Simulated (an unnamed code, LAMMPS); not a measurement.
# Local environments in amorphous trans-polyacetylene (as short chains C16H20) at 250 K (72 atoms)

Density of this cell: 1.08 g/cm³. The cell holds 72 atoms: 32 C and 40 H. Its edges and angles: a = 8.686 Å, b = 8.686 Å, c = 8.686 Å, α = 90.0°, β = 90.0°, γ = 90.0°. 2 trans-polyacetylene chains of 7 units with methyl end groups placed at random, at 1.08 g/cm³; overlaps pushed apart, then 20 ps at 800 K with MMFF94 bonds, angles, torsions, charges and radii (Halgren, J. Comput. Chem. 17, 490 (1996)) in harmonic and 12-6 forms. Snapshot after 30 ps at 250 K and fixed volume.

Method: Kohn-Sham DFT, PBE+D3(BJ), PAW (set soft_2), plane waves (unnamed code; cutoff 420 eV, k-mesh 2×2×2, gaussian smearing of 0.05 eV), at the geometry as built.

The whole cell was solved; only parts of it are printed.

A closer look about H33, which bears the longest force: 46 atoms, nearest first, numbered in the order of the input, with positions taken from that point.

| atom | x | y | z | distance (Å) | bonds | Löwdin charge (e) | Fx | Fy | Fz (eV/Å) |
| --- | --- | --- | --- | --- | --- | --- | --- | --- | --- |
| H33 | 0.00 | 0.00 | 0.00 | 0.00 | 1 | 0.20 | 0.48 | -2.97 | 1.51 |
| C15 | 0.00 | 0.91 | -0.45 | 1.01 | 3 | -0.11 | -1.06 | 2.50 | -0.27 |
| C14 | 0.52 | 1.11 | -1.64 | 2.05 | 3 | -0.14 | 1.39 | 0.21 | -0.71 |
| H30 | 0.83 | -1.51 | -1.21 | 2.10 | 1 | 0.18 | -0.83 | -0.07 | 0.79 |
| C16 | -0.77 | 1.95 | 0.21 | 2.11 | 4 | -0.45 | -0.35 | -0.75 | 0.67 |
| H36 | -1.77 | 1.59 | 0.43 | 2.42 | 1 | 0.19 | -0.67 | -0.24 | 0.26 |
| H19 | 1.89 | -0.33 | 1.69 | 2.56 | 1 | 0.19 | 0.29 | -0.24 | -0.22 |
| H35 | -0.36 | 2.25 | 1.18 | 2.57 | 1 | 0.19 | 0.12 | 0.26 | 0.06 |
| C12 | 1.46 | -1.07 | -1.95 | 2.66 | 3 | -0.13 | 0.31 | -1.03 | -0.78 |
| C13 | 1.42 | 0.22 | -2.28 | 2.69 | 3 | -0.10 | 0.28 | 0.49 | -0.81 |
| H34 | -0.89 | 2.75 | -0.46 | 2.93 | 1 | 0.19 | -0.13 | 1.58 | -0.72 |
| H62 | -2.31 | -1.80 | -0.21 | 2.94 | 1 | 0.19 | -0.62 | 0.65 | 0.27 |
| H32 | 0.46 | 2.04 | -2.15 | 3.00 | 1 | 0.19 | -0.41 | 1.18 | -0.11 |
| C44 | -1.66 | -2.54 | -0.62 | 3.10 | 3 | -0.13 | 0.52 | 0.09 | 0.46 |
| C2 | 0.64 | 0.68 | 3.01 | 3.15 | 3 | -0.10 | 1.01 | -0.34 | -0.14 |
| C1 | 1.57 | -0.39 | 2.73 | 3.17 | 4 | -0.44 | 1.52 | 0.45 | -0.07 |
| H60 | -0.98 | -2.17 | 2.13 | 3.19 | 1 | 0.19 | -0.48 | 0.71 | 0.27 |
| C43 | -0.71 | -3.12 | 0.28 | 3.21 | 3 | -0.14 | -1.81 | 1.29 | -1.36 |
| H20 | 0.95 | 1.64 | 2.60 | 3.22 | 1 | 0.17 | -0.22 | 0.40 | -0.12 |
| H72 | 3.20 | -0.19 | -0.42 | 3.23 | 1 | 0.20 | -0.61 | -1.07 | -0.57 |
| C42 | -0.42 | -2.86 | 1.54 | 3.28 | 3 | -0.13 | 0.20 | -0.49 | 1.70 |
| H70 | 3.26 | 1.24 | 0.47 | 3.52 | 1 | 0.19 | 0.34 | 0.60 | -0.08 |
| H17 | 1.29 | -1.39 | 2.96 | 3.52 | 1 | 0.20 | -0.61 | -0.81 | 0.20 |
| H69 | -3.17 | 0.18 | 1.60 | 3.55 | 1 | 0.19 | 0.84 | 0.43 | 0.61 |
| H31 | 2.08 | 0.62 | -3.07 | 3.76 | 1 | 0.17 | -0.48 | -0.36 | 0.37 |
| C45 | -1.74 | -2.80 | -1.95 | 3.83 | 3 | -0.12 | -0.62 | 0.95 | 0.27 |
| C52 | 3.90 | 0.46 | 0.05 | 3.92 | 4 | -0.48 | 0.64 | -0.26 | 2.27 |
| H61 | -0.23 | -3.92 | -0.15 | 3.93 | 1 | 0.18 | 1.55 | -2.09 | -1.08 |
| H23 | -2.32 | 0.62 | -3.13 | 3.94 | 1 | 0.17 | 0.03 | 0.26 | -0.40 |
| C3 | -0.32 | 0.60 | 3.91 | 3.97 | 3 | -0.13 | -1.28 | 0.00 | 0.10 |
| C11 | 2.23 | -2.01 | -2.64 | 4.00 | 3 | -0.11 | 0.87 | 0.13 | -0.16 |
| H68 | 3.48 | -2.03 | 0.92 | 4.13 | 1 | 0.17 | 0.41 | 0.22 | -0.06 |
| H18 | 2.46 | -0.20 | 3.37 | 4.18 | 1 | 0.18 | 0.06 | -0.11 | -0.48 |
| C51 | -4.02 | -0.28 | 1.18 | 4.20 | 3 | -0.12 | -1.99 | 0.30 | -2.52 |
| H71 | -4.10 | 0.80 | -0.69 | 4.24 | 1 | 0.19 | 0.49 | 0.74 | -0.55 |
| H58 | 1.99 | -3.75 | 0.60 | 4.29 | 1 | 0.18 | -0.50 | 0.36 | -0.42 |
| H64 | -3.27 | -1.29 | -2.46 | 4.29 | 1 | 0.18 | 0.08 | -0.30 | -0.12 |
| H26 | 2.68 | 2.88 | -1.79 | 4.32 | 1 | 0.17 | 0.18 | 0.02 | -0.49 |
| H54 | -2.92 | 2.72 | 1.65 | 4.32 | 1 | 0.19 | 0.10 | -0.46 | -0.03 |
| H63 | -1.01 | -3.49 | -2.37 | 4.34 | 1 | 0.17 | 0.03 | -0.30 | -0.28 |
| C41 | 0.56 | -3.68 | 2.24 | 4.34 | 3 | -0.14 | -1.22 | 1.16 | -0.67 |
| H21 | -0.65 | -0.33 | -4.32 | 4.38 | 1 | 0.18 | 0.37 | -0.10 | -0.06 |
| C46 | -2.62 | -2.09 | -2.85 | 4.41 | 3 | -0.11 | 1.49 | -0.73 | 1.39 |
| H21 | -0.65 | -0.33 | 4.37 | 4.43 | 1 | 0.18 | 0.37 | -0.10 | -0.06 |
| H28 | 1.51 | -3.82 | -1.74 | 4.46 | 1 | 0.16 | 0.12 | 0.26 | 0.00 |
| C5 | -2.15 | 1.60 | -3.62 | 4.50 | 3 | -0.13 | 0.15 | 0.82 | 0.35 |

The column of bonds counts only the pairs H-C within 1.34 Å, C-C within 1.85 Å; other neighbours, such as metal atoms beside each other in a compound, aren't counted, and periodic images can show an atom twice.

Local excerpt of 46 atoms (numbers count through the whole input) about C42, picked at random; x, y, z are measured from there.

```
atom      x      y      z  distance (Å)  bonds  Löwdin charge (e)     Fx     Fy  Fz (eV/Å)
 C42   0.00   0.00   0.00          0.00      3              -0.13   0.20  -0.49       1.70
 H60  -0.56   0.69   0.58          1.07      1               0.19  -0.48   0.71       0.27
 C43  -0.29  -0.26  -1.27          1.33      3              -0.14  -1.81   1.29      -1.36
 C41   0.98  -0.82   0.70          1.45      3              -0.14  -1.22   1.16      -0.67
 H61   0.19  -1.06  -1.69          2.01      1               0.18   1.55  -2.09      -1.08
 H59   0.80  -1.05   1.75          2.19      1               0.19   0.28  -0.08      -0.03
 C40   2.07  -1.21   0.03          2.40      3              -0.12   1.16  -1.38       1.52
 C44  -1.24   0.32  -2.16          2.51      3              -0.13   0.52   0.09       0.46
 H17   1.71   1.47   1.42          2.66      1               0.20  -0.61  -0.81       0.20
 H58   2.41  -0.89  -0.94          2.74      1               0.18  -0.50   0.36      -0.42
 H62  -1.89   1.06  -1.75          2.79      1               0.19  -0.62   0.65       0.27
 H67  -2.90  -0.42   0.50          2.97      1               0.19   0.26  -0.34       0.35
 H65  -1.49  -0.36   2.75          3.15      1               0.18   0.86  -1.13      -0.69
 H33   0.42   2.86  -1.54          3.28      1               0.20   0.48  -2.97       1.51
 H30   1.25   1.35  -2.76          3.32      1               0.18  -0.83  -0.07       0.79
 C49  -3.22   0.55   0.86          3.37      3              -0.11  -0.49  -0.14      -1.07
  C1   1.99   2.47   1.18          3.38      4              -0.44   1.52   0.45      -0.07
 H19   2.31   2.54   0.15          3.44      1               0.19   0.29  -0.24      -0.22
 H35   0.06  -3.57  -0.37          3.59      1               0.19   0.12   0.26       0.06
 C47  -2.12   0.45   2.98          3.69      3              -0.13  -0.58   0.47       1.59
 H34  -0.47  -3.07  -2.00          3.70      1               0.19  -0.13   1.58      -0.72
 C39   3.04  -2.05   0.69          3.73      3              -0.12  -0.26  -0.79       0.47
 C45  -1.31   0.06  -3.49          3.73      3              -0.12  -0.62   0.95       0.27
 C48  -2.95   1.05   2.06          3.74      3              -0.14   0.26   0.08      -0.78
 H21  -0.23   2.53   2.83          3.80      1               0.18   0.37  -0.10      -0.06
 H22  -0.47  -3.17   2.16          3.86      1               0.17   0.02   0.53      -0.11
 H28   1.93  -0.96  -3.28          3.92      1               0.16   0.12   0.26       0.00
  C2   1.06   3.54   1.47          3.98      3              -0.10   1.01  -0.34      -0.14
 H54  -2.50  -3.10   0.11          3.99      1               0.19   0.10  -0.46      -0.03
 H63  -0.59  -0.63  -3.91          4.01      1               0.17   0.03  -0.30      -0.28
 H55  -2.93  -2.26   1.55          4.01      1               0.18   0.06   0.05       0.31
 H68   3.90   0.83  -0.62          4.03      1               0.17   0.41   0.22      -0.06
 H69  -2.75   3.04   0.06          4.10      1               0.19   0.84   0.43       0.61
 C16  -0.35  -3.87  -1.33          4.11      4              -0.45  -0.35  -0.75       0.67
 C50  -3.94   1.32  -0.10          4.16      3              -0.12  -0.41  -0.24      -0.14
  C3   0.10   3.46   2.36          4.19      3              -0.13  -1.28   0.00       0.10
 H57   2.86  -2.58   1.66          4.20      1               0.17  -0.12   0.96      -0.69
 C15   0.42   3.77  -1.99          4.28      3              -0.11  -1.06   2.50      -0.27
 H18   2.88   2.66   1.83          4.33      1               0.18   0.06  -0.11      -0.48
 C12   1.88   1.79  -3.50          4.35      3              -0.13   0.31  -1.03      -0.78
 C51  -3.60   2.58  -0.36          4.45      3              -0.12  -1.99   0.30      -2.52
 C37  -3.32  -2.95   0.81          4.52      4              -0.45  -0.47   0.23      -0.49
 H20   1.37  -4.19   1.06          4.53      1               0.17  -0.22   0.40      -0.12
 H66  -3.34   2.01   2.32          4.54      1               0.18  -0.58   0.79       0.19
 H36  -1.35  -4.24  -1.12          4.58      1               0.19  -0.67  -0.24       0.26
 H36  -1.35   4.45  -1.12          4.78      1               0.19  -0.67  -0.24       0.26
```

The column of bonds counts only the pairs H-C within 1.34 Å, C-C within 1.85 Å; other neighbours, such as metal atoms beside each other in a compound, aren't counted, and periodic images can show an atom twice.

Neighbours are counted within 1.34 Å (H-C), 1.85 Å (C-C).

Length of the force by element and coordination:

| element | coordination | atoms | mean length of the force (eV/Å) | spread | least | most |
| --- | --- | --- | --- | --- | --- | --- |
| C | all | 32 | 1.54 | 0.680 | 0.497 | 3.23 |
| C | 3 | 28 | 1.55 | 0.687 | 0.497 | 3.23 |
| C | 4 | 4 | 1.43 | 0.623 | 0.716 | 2.37 |
| H | all | 40 | 0.866 | 0.702 | 0.224 | 3.37 |

Löwdin charges by element and coordination (they lack the spilled electrons, 0.028 e an atom on average):

```
element  coordination  atoms  mean charge (e)  spread   least     most
      C           all     32           -0.164   0.110  -0.477  -0.0988
      C             3     28           -0.123  0.0118  -0.142  -0.0988
      C             4      4           -0.453  0.0146  -0.477   -0.440
      H           all     40            0.182  0.0109   0.161    0.202
```

The force components of 0.81 eV/Å r.m.s. hold both thermal displacement and the mismatch between the potential that made the cell and DFT, above all in bond lengths inside molecules. The network of contacts between molecules at the start is that of the classical potential that made the cell, and needn't be the one that DFT or experiment would give. The density was typed from a rule of thumb and may lie off the real one at this temperature. The Löwdin charges lack the electrons that the projection spills, 0.028 e an atom on average.

Cost of the run (unnamed code, SCF and DOS, PBE+D3(BJ), H5C4, 72 atoms, k-mesh 2×2×2, cutoff 420 eV): 4.3 min of wall time on 4 threads of Arm Neoverse V2, shared host.

[Logs are printed without paths, hosts, clocks, repeated set-up lines and the standing remarks that a program may print on its own settings, such as how far it seeks lower states.]

[Hosts, paths, dates, database ids (printed as entryN), source tags and the programs' standing remarks are cut or masked in the printed files.]

[The MMFF94 radii named for the starting cell were scaled by 0.96; in molecules described by MMFF94, hydrogen bound to N, O or S took a small fixed 12-6 site in their place.]
